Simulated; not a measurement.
**MgO (Fm-3m): least direct gap against volume**

The cell of MgO (Fm-3m) is scaled evenly and the response computed anew at each volume, on one mesh.

The structure is cubic, space group Fm-3m (No. 225). The conventional cell has a = 4.217 Å, b = 4.217 Å, c = 4.217 Å, α = 90.00°, β = 90.00°, γ = 90.00°. Around Mg on site a lie 6 O at 2.11 Å. O on site b has 6 Mg at 2.11 Å as nearest neighbours.

Method: PBE, independent particles, k-mesh 10×10×10 with interpolation inside its cells, Gaussian parameter 0.1 eV.

Launch of the response step: `dft run input.yaml --threads 4 --pin off --max-ram 8192MiB --backend cpu --events-out ev --progress --plain --runs-dir out`. The series took 15 s in all, on 4 threads of Intel(R) Xeon(R) Platinum 8488C (Sapphire Rapids), with other jobs on the host.

| V/V₀ | V (Å³, primitive cell) | least direct gap (eV) |
| --- | --- | --- |
| 0.94 | 17.62 | 5.331 |
| 0.96 | 18.00 | 5.114 |
| 0.98 | 18.37 | 4.907 |
| 1.00 | 18.75 | 4.709 |
| 1.02 | 19.12 | 4.520 |
| 1.04 | 19.50 | 4.338 |
| 1.06 | 19.87 | ? |

For small changes the quantity should be close to linear in ln V.

Working, on the rows shown:

| x = ln(V/V₀) | y = least direct gap |
| --- | --- |
| -0.0618754 | 5.331 |
| -0.040822 | 5.114 |
| -0.0202027 | 4.907 |
| 0 | 4.709 |
| 0.0198026 | 4.52 |
| 0.0392207 | 4.338 |

Means: x̄ = -0.010646, ȳ = 4.8198. Σ(x − x̄)(y − ȳ) = -0.07023, Σ(x − x̄)² = 0.007154. Slope = -0.07023 / 0.007154 = -9.818; intercept = ȳ − slope · x̄ = 4.7153. The line misses the rows shown by at most 0.0082 eV.

**Question.** Fill in the last column of the withheld row.

**Answer.** At x = 0.058269 the line gives y = 4.1432 eV. The run gave 4.167 eV, so the extrapolation is off by 0.024 eV, 2 % of the range in the table.

Between the rows on either side of x = 0 the slope is (4.52 − 4.907) / (0.019803 − (-0.020203)) = -9.674. That is a volume deformation potential of -9.7 eV: the least direct gap on this mesh widens by 97 meV for each per cent of compression. The cell comes from an older database entry, whose edges can be off by a per cent or so. PBE gaps are as a rule too small.
